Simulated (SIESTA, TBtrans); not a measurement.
## Transport through 1,2-ethanedithiolate between adatoms on two Au(111) faces, 3 x 3 cell, first of a series

The experiment to be met: the medium class of break-junction conductances of alkanedithiols on gold decays with β = 0.94 ± 0.05 per methylene group (Charge transport in single Au|alkanedithiol|Au junctions (2008), arXiv 0802.2407). Aim: the trend of the conductance over a series that starts from 1,2-ethanedithiolate between adatoms on two Au(111) faces, 3 x 3 cell. The current runs along the third cell vector; the first and last atoms are layers of the leads.

Calculated with SIESTA 5.4.2 and TBtrans 5.4.2; LDA, numerical atomic orbitals (DZP, SZP on the leads), PseudoDojo norm-conserving files converted to PSML; Green functions with half-infinite leads, in the first sound run; inputs show where later runs differ.

## 1. The starting structure

The cell holds 82 atoms: 74 Au, 2 S, 4 H and 2 C. Cell: a = 8.846 Å, b = 8.846 Å, c = 28.529 Å, α = 90.0°, β = 90.0°, γ = 60.0°. Regions: left electrode layer, 27 atoms (27 Au); scattering region, 28 atoms (20 Au, 2 S, 4 H and 2 C); right electrode layer, 27 atoms (27 Au). The structure's axis is c.

Structure file:

```xyz
82
Lattice="8.8459 0.0000 0.0000 4.4230 7.6608 0.0000 0.0000 0.0000 28.5287" Properties=species:S:1:pos:R:3 pbc="T T T"
Au    0.0000    0.0000    1.2038
Au    1.4743    2.5536    1.2038
Au    2.9486    5.1072    1.2038
Au    2.9486    0.0000    1.2038
Au    4.4230    2.5536    1.2038
Au    5.8973    5.1072    1.2038
Au    5.8973    0.0000    1.2038
Au    7.3716    2.5536    1.2038
Au    8.8459    5.1072    1.2038
Au    1.4743    0.8512    3.6113
Au    2.9486    3.4048    3.6113
Au    4.4230    5.9584    3.6113
Au    4.4230    0.8512    3.6113
Au    5.8973    3.4048    3.6113
Au    7.3716    5.9584    3.6113
Au    7.3716    0.8512    3.6113
Au    8.8459    3.4048    3.6113
Au   10.3202    5.9584    3.6113
Au    2.9486    1.7024    6.0189
Au    4.4230    4.2560    6.0189
Au    5.8973    6.8096    6.0189
Au    5.8973    1.7024    6.0189
Au    7.3716    4.2560    6.0189
Au    8.8459    6.8096    6.0189
Au    8.8459    1.7024    6.0189
Au   10.3202    4.2560    6.0189
Au   11.7945    6.8096    6.0189
Au    4.4230    2.5536    8.1857
S     3.0847    2.7174   10.1104
H     5.7567    3.1116   11.3218
H     4.2568    1.0839   11.4141
C     3.8675    2.0852   11.6267
C     4.9784    3.0220   12.0868
H     4.5891    4.0232   12.2995
H     3.0892    1.9956   12.3918
S     5.7612    2.3898   13.6032
Au    4.4230    2.5536   15.5279
Au    1.4743    0.8512   17.6947
Au    2.9486    3.4048   17.6947
Au    4.4230    5.9584   17.6947
Au    4.4230    0.8512   17.6947
Au    5.8973    3.4048   17.6947
Au    7.3716    5.9584   17.6947
Au    7.3716    0.8512   17.6947
Au    8.8459    3.4048   17.6947
Au   10.3202    5.9584   17.6947
Au    2.9486    1.7024   20.1023
Au    4.4230    4.2560   20.1023
Au    5.8973    6.8096   20.1023
Au    5.8973    1.7024   20.1023
Au    7.3716    4.2560   20.1023
Au    8.8459    6.8096   20.1023
Au    8.8459    1.7024   20.1023
Au   10.3202    4.2560   20.1023
Au   11.7945    6.8096   20.1023
Au    0.0000    0.0000   22.5098
Au    1.4743    2.5536   22.5098
Au    2.9486    5.1072   22.5098
Au    2.9486    0.0000   22.5098
Au    4.4230    2.5536   22.5098
Au    5.8973    5.1072   22.5098
Au    5.8973    0.0000   22.5098
Au    7.3716    2.5536   22.5098
Au    8.8459    5.1072   22.5098
Au    1.4743    0.8512   24.9174
Au    2.9486    3.4048   24.9174
Au    4.4230    5.9584   24.9174
Au    4.4230    0.8512   24.9174
Au    5.8973    3.4048   24.9174
Au    7.3716    5.9584   24.9174
Au    7.3716    0.8512   24.9174
Au    8.8459    3.4048   24.9174
Au   10.3202    5.9584   24.9174
Au    2.9486    1.7024   27.3249
Au    4.4230    4.2560   27.3249
Au    5.8973    6.8096   27.3249
Au    5.8973    1.7024   27.3249
Au    7.3716    4.2560   27.3249
Au    8.8459    6.8096   27.3249
Au    8.8459    1.7024   27.3249
Au   10.3202    4.2560   27.3249
Au   11.7945    6.8096   27.3249
```

## 2. One principal layer of the lead

The half-infinite leads enter through self-energies, which come from the Hamiltonian of one bulk principal layer. This run also gives the lead's Fermi level, to which the junction is matched.

The input, ELEC.fdf:

```
SystemLabel ELEC
NumberOfAtoms 27
NumberOfSpecies 4
%block ChemicalSpeciesLabel
  1 79 Au
  2 16 S
  3 1 H
  4 6 C
%endblock ChemicalSpeciesLabel
LatticeConstant 1.0 Ang
%block LatticeVectors
  8.845906 0.000000 0.000000
  4.422953 7.660779 0.000000
  0.000000 0.000000 7.222652
%endblock LatticeVectors
AtomicCoordinatesFormat Ang
%block AtomicCoordinatesAndAtomicSpecies
  0.000000 0.000000 1.203775 1
  1.474318 2.553593 1.203775 1
  2.948635 5.107186 1.203775 1
  2.948635 0.000000 1.203775 1
  4.422953 2.553593 1.203775 1
  5.897271 5.107186 1.203775 1
  5.897271 0.000000 1.203775 1
  7.371588 2.553593 1.203775 1
  8.845906 5.107186 1.203775 1
  1.474318 0.851198 3.611326 1
  2.948635 3.404791 3.611326 1
  4.422953 5.958384 3.611326 1
  4.422953 0.851198 3.611326 1
  5.897271 3.404791 3.611326 1
  7.371588 5.958384 3.611326 1
  7.371588 0.851198 3.611326 1
  8.845906 3.404791 3.611326 1
  10.320223 5.958384 3.611326 1
  2.948635 1.702395 6.018877 1
  4.422953 4.255988 6.018877 1
  5.897271 6.809581 6.018877 1
  5.897271 1.702395 6.018877 1
  7.371588 4.255988 6.018877 1
  8.845906 6.809581 6.018877 1
  8.845906 1.702395 6.018877 1
  10.320223 4.255988 6.018877 1
  11.794541 6.809581 6.018877 1
%endblock AtomicCoordinatesAndAtomicSpecies
XC.Functional LDA
XC.Authors PW92
PAO.BasisSize DZP
PAO.EnergyShift 0.01 Ry
PAO.SplitNorm 0.15
Mesh.Cutoff 300 Ry
ElectronicTemperature 300 K
Spin non-polarized
MaxSCFIterations 200
SCF.MustConverge true
SCF.DM.Tolerance 0.0001
SCF.H.Tolerance 0.001 eV
SCF.Mixer.Method Pulay
SCF.Mixer.Weight 0.05
SCF.Mixer.History 10
WriteMullikenPop 1
%block PAO.BasisSizes
  Au SZP
%endblock PAO.BasisSizes
%block kgrid.MonkhorstPack
  4 0 0 0.0
  0 4 0 0.0
  0 0 14 0.0
%endblock kgrid.MonkhorstPack
Diag.ParallelOverK true
TS.HS.Save true
TS.DE.Save true
```

Started as:

```bash
$ OMP_NUM_THREADS=1 mpirun -n 8 siesta ELEC.fdf > s0.lead.out
```

What it wrote:

```text
[set-up: chosen lines alone; mixer, timer, moment and ruler lines and repeats of a warning are left out throughout]
                           *  WELCOME TO SIESTA  *
reinit: Reading from file ELEC.fdf
reinit: System Label: ELEC
Semicore shell(s) with  8 electrons included in the valence for Au
%block PAO.Basis                 # Define Basis set
# WARNING: This information might be incomplete!
Au                    5                    # Species label, number of l-shells
 n=5   0   1                         # n, l, Nzeta
   2.437
   1.000
 n=6   0   1                         # n, l, Nzeta
   6.057
   1.000
 n=5   1   1                         # n, l, Nzeta
   2.867
   1.000
 n=6   1   1                         # n, l, Nzeta
   6.057
   1.000
 n=5   2   1                         # n, l, Nzeta
   4.668
   1.000
S                     2                    # Species label, number of l-shells
 n=3   0   2                         # n, l, Nzeta
   4.458      3.094
   1.000      1.000
 n=3   1   2 P   1                   # n, l, Nzeta, Polarization, NzetaPol
   5.501      3.858
   1.000      1.000
H                     1                    # Species label, number of l-shells
 n=1   0   2 P   1                   # n, l, Nzeta, Polarization, NzetaPol
   5.296      3.586
   1.000      1.000
C                     2                    # Species label, number of l-shells
 n=2   0   2                         # n, l, Nzeta
   4.511      3.076
   1.000      1.000
 n=2   1   2 P   1                   # n, l, Nzeta, Polarization, NzetaPol
   5.414      3.684
   1.000      1.000
%endblock PAO.Basis
siesta: System type = bulk
initatomlists: Number of atoms, orbitals, and projectors:     27   351   675
redata: Spin configuration                          = none
redata: Mesh Cutoff                                 =   300.0000 Ry
redata: Max. number of SCF Iter                     =      200
Total number of electrons:   513.000000
siesta: k-grid: Number of k-points = 124
Attempting to read DM from file... Failed...
InitMesh: MESH = 80 x 80 x 80 = 512000
InitMesh: Mesh cutoff (required, used) =   300.000   301.395 Ry
[...]
iscf     Eharris(eV)        E_KS(eV)     FreeEng(eV)     dDmax    Ef(eV) dHmax(eV)
   scf:    1  -108277.462990  -108315.088460  -108315.134809  0.645339  0.389610  9.651940
   scf:    2  -108329.483890  -108322.353270  -108322.398226  0.014049  0.165187  8.838265
   scf:    3  -108381.789801  -108359.788479  -108359.806409  0.145403 -1.897662  0.048955
   scf:    4  -108359.782730  -108359.785805  -108359.803708  0.000747 -1.912279  0.040148
   scf:    5  -108359.794230  -108359.790998  -108359.809438  0.002086 -1.931429  0.008005
   scf:    6  -108359.790951  -108359.790983  -108359.809403  0.000157 -1.932058  0.015000
   scf:    7  -108359.791223  -108359.791107  -108359.809470  0.000341 -1.929812  0.006105
   scf:    8  -108359.791097  -108359.791108  -108359.809482  0.000146 -1.928917  0.002808
mix: Pulay -- inversion failed, > SVD [rank/size] 3 / 7
   scf:    9  -108359.791116  -108359.791113  -108359.809485  0.000038 -1.929483  0.000305
SCF Convergence by DM+H criterion
max |DM_out - DM_in|         :     0.0000381781
max |H_out - H_in|      (eV) :     0.0003048976
SCF cycle converged after 9 iterations
[...]
siesta: E_KS(eV) =          -108359.7911
[...]
Max    0.014131    constrained
[...]
siesta: Final energy (eV):
siesta:  Band Struct. =  -17191.527388
siesta:       Kinetic =   31042.928091
siesta:       Hartree =   19835.477837
siesta:         Edftu =       0.000000
siesta:       Eso     =       0.000000
siesta:    Ext. field =       0.000000
siesta:         Exch. =  -16958.560877
siesta:         Corr. =   -1461.765531
siesta:     Bulk bias =       0.000000
siesta:   Exch.-corr. =  -18420.326408
siesta:  Ion-electron =  -74249.585410
siesta:       Ion-ion =  -66568.285223
siesta:       Ekinion =       0.000000
siesta: D3 dispersion =       0.000000
siesta:         Total = -108359.791113
siesta:         Fermi =      -1.929483
[...]
WARNING: BASIS_ENTHALPY and BASIS_HARRIS_ENTHALPY files are deprecated. They will be removed in future releases.
[...]
Mulliken Atomic Populations:
Atom #   charge [q] valence [e]  Species
     1     0.000003   18.999997  Au
     2     0.000002   18.999998  Au
     3     0.000001   18.999999  Au
     4     0.000002   18.999998  Au
     5    -0.000013   19.000013  Au
     6     0.000002   18.999998  Au
     7     0.000002   18.999998  Au
     8     0.000002   18.999998  Au
     9     0.000018   18.999982  Au
    10     0.000003   18.999997  Au
    11    -0.000011   19.000011  Au
    12     0.000003   18.999997  Au
    13    -0.000011   19.000011  Au
    14    -0.000011   19.000011  Au
    15    -0.000000   19.000000  Au
    16     0.000003   18.999997  Au
    17     0.000000   19.000000  Au
    18    -0.000000   19.000000  Au
    19     0.000016   18.999984  Au
    20     0.000016   18.999984  Au
    21    -0.000008   19.000008  Au
    22     0.000016   18.999984  Au
    23    -0.000006   19.000006  Au
    24    -0.000006   19.000006  Au
    25    -0.000007   19.000007  Au
    26    -0.000007   19.000007  Au
    27    -0.000008   19.000008  Au
--------------------
 Total    -0.000000
[...]
Job completed
Job completed
```

It took 63 s on 8 MPI ranks of Arm Neoverse N1, shared host; peak memory 1.7 GiB.

This step gave:

* free energy: -108359.8095 eV
* Fermi energy: -1.929 eV
* orbitals: 351
* largest coupling past the next principal layer: 0 eV

SIESTA lists orbital radii in bohr. The longest on the lead's atoms, 6.06 bohr, is 3.21 Å, so two such orbitals overlap up to 6.41 Å; the nearest atoms of layers two apart are 9.78 Å apart. The projectors of the pseudopotentials let the Hamiltonian reach a little farther than the overlap.

The open system couples each principal layer to its neighbours alone. The stored Hamiltonian has no element past the next layer.

[end of part 1 of 4]

[Logs are printed without paths, hosts, clocks, repeated set-up lines and the standing remarks that a program may print on its own settings, such as how far it seeks lower states.]

[Hosts, paths, dates, database ids (printed as entryN), source tags and the programs' standing remarks are cut or masked in the printed files.]

[The hand estimate by Mott's formula is printed only where it lies within 25 % of the full integral.]
